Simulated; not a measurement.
# Collinear magnetic orders of Ba2CoWO6, part 2 of 2

Wanted: the moments of Ba2CoWO6 and the energy of each order that was tried.

Plane-wave spin-polarised DFT; first run at PBE with U = 3.5 eV on Co d; each input names its own settings.

So far. Step 2 (Order 1, typed as ferro +): The run ends ferromagnetic, with moments up to 2.60 μB. Step 3 (Start 2: antiferro q=(0,1/2,1/2) +−): The run ends antiferromagnetic, with moments up to 2.60 μB.

In doubt: couplings from runs with rigid moments are approximate, which bears on exchange couplings and what follows from them.

### Step 4. Run 3 (antiferro q=(0,0,1/2) +−)

Level of this step: PBE with U = 3.5 eV on Co d; plane-wave spin-polarised DFT, collinear, default PAW files, self-consistent single point.

The density is converged from the given moments; the state reached depends on that start.

The shells start from the occupation matrices of the lowest run so far, in the hope that the orders share one orbital state.

This order needs a doubled cell of 20 atoms.

This run holds the same structure in another cell (b 11.466 → 5.733 Å, c 9.930 → 11.466 Å, α 30.0 → 60.0°, β 54.7 → 60.0°).

input.yaml

```yaml
crystal:
  lattice:
    - [0.0, 4.053995, 4.053995]
    - [4.053995, 0.0, 4.053995]
    - [8.10799, 8.10799, 0.0]
  atoms:
    - { symbol: Ba, position: [0.25, 0.25, 0.125] }
    - { symbol: Ba, position: [0.25, 0.25, 0.625] }
    - { symbol: Ba, position: [0.75, 0.75, 0.375] }
    - { symbol: Ba, position: [0.75, 0.75, 0.875] }
    - { symbol: Co, position: [0.0, 0.0, 0.0], spin: 3.0 }
    - { symbol: Co, position: [0.0, 0.0, 0.5], spin: -3.0 }
    - { symbol: W, position: [0.5, 0.5, 0.25] }
    - { symbol: W, position: [0.5, 0.5, 0.75] }
    - { symbol: O, position: [0.7375, 0.2625, 0.13125] }
    - { symbol: O, position: [0.7375, 0.2625, 0.63125] }
    - { symbol: O, position: [0.2625, 0.7375, 0.13125] }
    - { symbol: O, position: [0.2625, 0.7375, 0.63125] }
    - { symbol: O, position: [0.2625, 0.7375, 0.36875] }
    - { symbol: O, position: [0.2625, 0.7375, 0.86875] }
    - { symbol: O, position: [0.7375, 0.2625, 0.36875] }
    - { symbol: O, position: [0.7375, 0.2625, 0.86875] }
    - { symbol: O, position: [0.2625, 0.2625, 0.36875] }
    - { symbol: O, position: [0.2625, 0.2625, 0.86875] }
    - { symbol: O, position: [0.7375, 0.7375, 0.13125] }
    - { symbol: O, position: [0.7375, 0.7375, 0.63125] }
magnetization:
  spin_polarized: true
kpoints:
  mp_grid: { grid: [6, 6, 3] }
hamiltonian:
  xc: pbe
  hubbard:
    occupation_matrices:
      a2_more:
        matrix:
          - [0.9943, 0.0001, 0.0, 0.0, 0.0001]
          - [0.0001, 0.9951, 0.0009, 0.0001, -0.0009]
          - [0.0, 0.0009, 0.9952, -0.0001, -0.0009]
          - [0.0, 0.0001, -0.0001, 0.9943, 0.0]
          - [0.0001, -0.0009, -0.0009, 0.0, 0.9951]
      a2_less:
        matrix:
          - [0.1572, -0.0681, -0.0683, -0.0001, -0.1364]
          - [-0.0681, 0.6521, -0.2996, -0.1181, 0.3002]
          - [-0.0683, -0.2996, 0.6529, 0.1183, 0.2996]
          - [-0.0001, -0.1181, 0.1183, 0.1572, 0.0001]
          - [-0.1364, 0.3002, 0.2996, 0.0001, 0.6521]
    sites:
      - { site: 4, l: d, u_eff: 3.5, starting_ns: [{ spin: up, occupation_matrix: a2_more }, { spin: down, occupation_matrix: a2_less }] }
      - { site: 5, l: d, u_eff: 3.5, starting_ns: [{ spin: up, occupation_matrix: a2_less }, { spin: down, occupation_matrix: a2_more }] }
scf:
  occupations: { method: fermi_dirac, width: 0.05 }
  lower_state_search: "off"
checkpoint:
  write: ground.run
  compress: false
  write_wavefunctions: false
  write_every: 100000
```

Run with:

```sh
dft run input.yaml --threads 4 --pin off --max-ram 15360MiB --backend cpu --events-out ev --progress --plain --runs-dir out
```

Numbers of over 12 decimals in the logs are rounded to 6 here.

The program printed:

```text
[...]
Crystal: 20 atoms, lattice volume = 266.508 Å³
Basis set: ecut = 420 eV, 5245 PW (Γ)
Bands: 110, of which v1, the nominal top of the filled ones, is band 87 counted from 1 (86 counted from 0)
Symmetry: 2 space group operations
k-points: 56 of 108
[...]
Starting moments: Σ|m| = 6 μB on 2 of 20 sites
[...]
Free energy (F): -61644.195414 eV
[...]
Internal energy: -61644.195414 eV  (E = F + TS)
E sigma→0 (E₀):  -61644.195414 eV
Fermi energy:    12.003028 eV
[...]
--- Specified on-site occupations, and those of the state reported ---
  electrons in the specified blocks: 14.4910 specified, 14.4982 found
[...]
Occupation matrices written to <dir>
[key lines of the parts left out:]
SCF converged after 15 iterations
Magnetization: 0.0000 μB (87.0000 up, 87.0000 down)
```

It took 49 s on 4 threads of Arm Neoverse V1, shared host; peak memory 2.8 GiB; 3.2 min of CPU time.

Site moment by atom:

```csv
atom,site moment (μB)
Ba1,0.00
Ba2,0.00
Ba3,0.00
Ba4,0.00
Co5,2.60
Co6,-2.60
W7,0.00
W8,0.00
O9,0.03
O10,-0.03
O11,0.03
O12,-0.03
O13,-0.03
O14,0.03
O15,-0.03
O16,0.03
O17,-0.03
O18,0.03
O19,0.03
O20,-0.03
```

The run ends antiferromagnetic, with moments up to 2.60 μB, 1.04 meV an atom below the first run in free energy.

### Step 5. Run 4 (antiferro q=(0,1/2,1/2) +−)

An open shell under U can end in several orbital states, so this order is run again from the occupation matrices of the lowest run so far.

input.yaml

```yaml
crystal:
  lattice:
    - [0.0, 4.053995, 4.053995]
    - [8.10799, 0.0, 8.10799]
    - [8.10799, 4.053995, 4.053995]
  atoms:
    - { symbol: Ba, position: [0.25, 0.0, 0.25] }
    - { symbol: Ba, position: [0.25, 0.5, 0.25] }
    - { symbol: Ba, position: [0.75, 0.0, 0.75] }
    - { symbol: Ba, position: [0.75, 0.5, 0.75] }
    - { symbol: Co, position: [0.0, 0.0, 0.0], spin: 3.0 }
    - { symbol: Co, position: [0.0, 0.5, 0.0], spin: -3.0 }
    - { symbol: W, position: [0.5, 0.0, 0.5] }
    - { symbol: W, position: [0.5, 0.5, 0.5] }
    - { symbol: O, position: [0.7375, 0.0, 0.2625] }
    - { symbol: O, position: [0.7375, 0.5, 0.2625] }
    - { symbol: O, position: [0.2625, 0.2375, 0.2625] }
    - { symbol: O, position: [0.2625, 0.7375, 0.2625] }
    - { symbol: O, position: [0.2625, 0.0, 0.7375] }
    - { symbol: O, position: [0.2625, 0.5, 0.7375] }
    - { symbol: O, position: [0.7375, 0.7625, 0.7375] }
    - { symbol: O, position: [0.7375, 0.2625, 0.7375] }
    - { symbol: O, position: [0.2625, 0.7625, 0.7375] }
    - { symbol: O, position: [0.2625, 0.2625, 0.7375] }
    - { symbol: O, position: [0.7375, 0.2375, 0.2625] }
    - { symbol: O, position: [0.7375, 0.7375, 0.2625] }
magnetization:
  spin_polarized: true
kpoints:
  mp_grid: { grid: [6, 3, 6] }
hamiltonian:
  xc: pbe
  hubbard:
    occupation_matrices:
      a2_more:
        matrix:
          - [0.9938, 0.0001, 0.0001, 0.0, 0.0001]
          - [0.0001, 0.9951, 0.0009, 0.0001, -0.0009]
          - [0.0001, 0.0009, 0.9951, -0.0001, -0.0009]
          - [0.0, 0.0001, -0.0001, 0.9938, 0.0]
          - [0.0001, -0.0009, -0.0009, 0.0, 0.9951]
      a2_less:
        matrix:
          - [0.1594, -0.0677, -0.0679, 0.0, -0.1354]
          - [-0.0677, 0.6523, -0.2997, -0.1173, 0.3002]
          - [-0.0679, -0.2997, 0.6529, 0.1175, 0.2999]
          - [0.0, -0.1173, 0.1175, 0.1595, 0.0]
          - [-0.1354, 0.3002, 0.2999, 0.0, 0.652]
    sites:
      - { site: 4, l: d, u_eff: 3.5, starting_ns: [{ spin: up, occupation_matrix: a2_more }, { spin: down, occupation_matrix: a2_less }] }
      - { site: 5, l: d, u_eff: 3.5, starting_ns: [{ spin: up, occupation_matrix: a2_less }, { spin: down, occupation_matrix: a2_more }] }
scf:
  occupations: { method: fermi_dirac, width: 0.05 }
  lower_state_search: "off"
checkpoint:
  write: ground.run
  compress: false
  write_wavefunctions: false
  write_every: 100000
```

The program printed:

```text
[...]
Crystal: 20 atoms, lattice volume = 266.508 Å³
Basis set: ecut = 420 eV, 5223 PW (Γ), FFT grids on a1, a2−a3, −a1+a3
Bands: 110, of which v1, the nominal top of the filled ones, is band 87 counted from 1 (86 counted from 0)
Symmetry: 2 space group operations
k-points: 56 of 108
[...]
Starting moments: Σ|m| = 6 μB on 2 of 20 sites
[...]
Free energy (F): -61644.174670 eV
[...]
Internal energy: -61644.174670 eV  (E = F + TS)
E sigma→0 (E₀):  -61644.174670 eV
Fermi energy:    12.056615 eV
[...]
--- Specified on-site occupations, and those of the state reported ---
  electrons in the specified blocks: 14.4980 specified, 14.4909 found
[...]
Occupation matrices written to <dir>
[key lines of the parts left out:]
SCF converged after 15 iterations
Magnetization: 0.0000 μB (87.0000 up, 87.0000 down)
```

The job ended after 55 s (4 threads; peak memory 2.8 GiB).

The run ends antiferromagnetic, with moments up to 2.60 μB.

It ends on the same state as the earlier run of this order.

### Step 6. Start 5: ferro +

An open shell under U can end in several orbital states, so this order is run again from the occupation matrices of the lowest run so far.

input.yaml

```yaml
crystal:
  lattice:
    - [0.0, 4.053995, 4.053995]
    - [4.053995, 0.0, 4.053995]
    - [4.053995, 4.053995, 0.0]
  atoms:
    - { symbol: Ba, position: [0.25, 0.25, 0.25] }
    - { symbol: Ba, position: [0.75, 0.75, 0.75] }
    - { symbol: Co, position: [0.0, 0.0, 0.0], spin: 3.0 }
    - { symbol: W, position: [0.5, 0.5, 0.5] }
    - { symbol: O, position: [0.7375, 0.2625, 0.2625] }
    - { symbol: O, position: [0.2625, 0.7375, 0.2625] }
    - { symbol: O, position: [0.2625, 0.7375, 0.7375] }
    - { symbol: O, position: [0.7375, 0.2625, 0.7375] }
    - { symbol: O, position: [0.2625, 0.2625, 0.7375] }
    - { symbol: O, position: [0.7375, 0.7375, 0.2625] }
magnetization:
  spin_polarized: true
kpoints:
  mp_grid: { grid: [6, 6, 6] }
hamiltonian:
  xc: pbe
  hubbard:
    occupation_matrices:
      a2_more:
        matrix:
          - [0.9938, 0.0001, 0.0001, 0.0, 0.0001]
          - [0.0001, 0.9951, 0.0009, 0.0001, -0.0009]
          - [0.0001, 0.0009, 0.9951, -0.0001, -0.0009]
          - [0.0, 0.0001, -0.0001, 0.9938, 0.0]
          - [0.0001, -0.0009, -0.0009, 0.0, 0.9951]
      a2_less:
        matrix:
          - [0.1594, -0.0677, -0.0679, 0.0, -0.1354]
          - [-0.0677, 0.6523, -0.2997, -0.1173, 0.3002]
          - [-0.0679, -0.2997, 0.6529, 0.1175, 0.2999]
          - [0.0, -0.1173, 0.1175, 0.1595, 0.0]
          - [-0.1354, 0.3002, 0.2999, 0.0, 0.652]
    sites:
      - { site: 2, l: d, u_eff: 3.5, starting_ns: [{ spin: up, occupation_matrix: a2_more }, { spin: down, occupation_matrix: a2_less }] }
scf:
  occupations: { method: fermi_dirac, width: 0.05 }
  lower_state_search: "off"
checkpoint:
  write: ground.run
  compress: false
  write_wavefunctions: false
  write_every: 100000
```

The program printed:

```text
[...]
Crystal: 10 atoms, lattice volume = 133.254 Å³
Basis set: ecut = 420 eV, 2637 PW (Γ)
Bands: 55, of which v1, the nominal top of the filled ones, is band 44 counted from 1 (43 counted from 0)
Symmetry: 2 space group operations
k-points: 112 of 216
[...]
Starting moments: Σ|m| = 3 μB on 1 of 10 sites
[...]
Free energy (F): -30822.087276 eV
[...]
Internal energy: -30822.087276 eV  (E = F + TS)
E sigma→0 (E₀):  -30822.087276 eV
Fermi energy:    11.954931 eV
[...]
--- Specified on-site occupations, and those of the state reported ---
  electrons in the specified blocks: 7.2490 specified, 7.2454 found
[...]
Occupation matrices written to <dir>
[key lines of the parts left out:]
SCF converged after 15 iterations
Magnetization: 3.0000 μB (45.0000 up, 42.0000 down)
```

Run time: 47 s. Hardware: 4 threads; peak memory 1.6 GiB; 3 min of CPU time.

The run ends ferromagnetic, with moments up to 2.60 μB.

It ends on the same state as the earlier run of this order.

### Step 7. Energies of the orders

Lowest of the starts tried; no proof of the ground state. Ranking, by row:

```csv
typed order,final state,order kept,energy over the lowest (meV an atom),energy (meV a magnetic atom),largest moment (μB),net moment (μB a cell),atoms
"antiferro q=(0,0,1/2) +-",antiferromagnetic,yes,0,0,2.597,0,20
"antiferro q=(0,1/2,1/2) +-",antiferromagnetic,yes,1.037,10.37,2.604,0,20
ferro +,ferromagnetic,yes,1.043,10.43,2.605,3,10
```

### Step 8. Check by the couplings

Couplings from a run on the lowest state (rigid moments), the nearest shells, then any above a tenth of the largest J:

```csv
pair,distance (Å),mean J (meV),range within the shell (meV)
Co–Co,5.73,-0.0419,0.027
Co–Co,8.11,-0.917,0
```

With E = −Σ J e·e over ordered pairs, summed pair by pair out to 9.93 Å, the orders cost (meV a magnetic atom):

```csv
typed order,self-consistent,from the couplings
"antiferro q=(0,0,1/2) +-",0.0,0.0
"antiferro q=(0,1/2,1/2) +-",10.4,10.9
ferro +,10.4,11.6
```

### Step 9. Summary of results

- lowest state found: antiferromagnetic (typed antiferro q=(0,0,1/2) +−)
- largest site moment in that state: 2.60 μB
- net moment a cell in that state: 0 μB
- next state: antiferromagnetic, 10.4 meV a magnetic atom higher

What this shows: Of the runs that finished, the antiferromagnetic state from the start «antiferro q=(0,0,1/2) +−» lies lowest, with moments up to 2.60 μB, 10 meV a magnetic atom below the next, another antiferromagnetic state. The moments on Co change by no more than 1 % between the orders, so they keep their size. The couplings rank the orders as the self-consistent runs do; the largest miss is 1.13 meV, on an order at 10.4 meV.

To bear in mind: Only 3 distinct end states were reached, which is no proof of the ground state: further patterns and wavevectors are not in the ranking. Computed site moments are spin alone, inside a sphere; measured ones hold the orbital part as well. The cell is a database entry; whether it is the phase that this substance takes at low temperature was not checked, so the results belong to this structure alone. The program's own search for lower states was off in the run that this rests on.

Comparison with the measured values:

```
        quantity  measured  PBE with U = 3.5 eV on Co d
moment (Co) (μB)         2               2.60 (+29.9 %)
```

Measured values from arxiv:2408.08680 (2024).

Verdict: The moment is off by +29.9 %. No cell relaxation is part of this session.

[Logs and program files are shortened in this print: banners, set-up blocks, solver, clock and traceback lines can be left out without a mark of their own.]

[Logs are printed without paths, hosts, clocks, repeated set-up lines and the standing remarks that a program may print on its own settings, such as how far it seeks lower states.]

[Hosts, paths, dates, database ids (printed as entryN), source tags and the programs' standing remarks are cut or masked in the printed files.]

[Where a cell is said to come from a database of computed structures, the database is the Materials Project.]
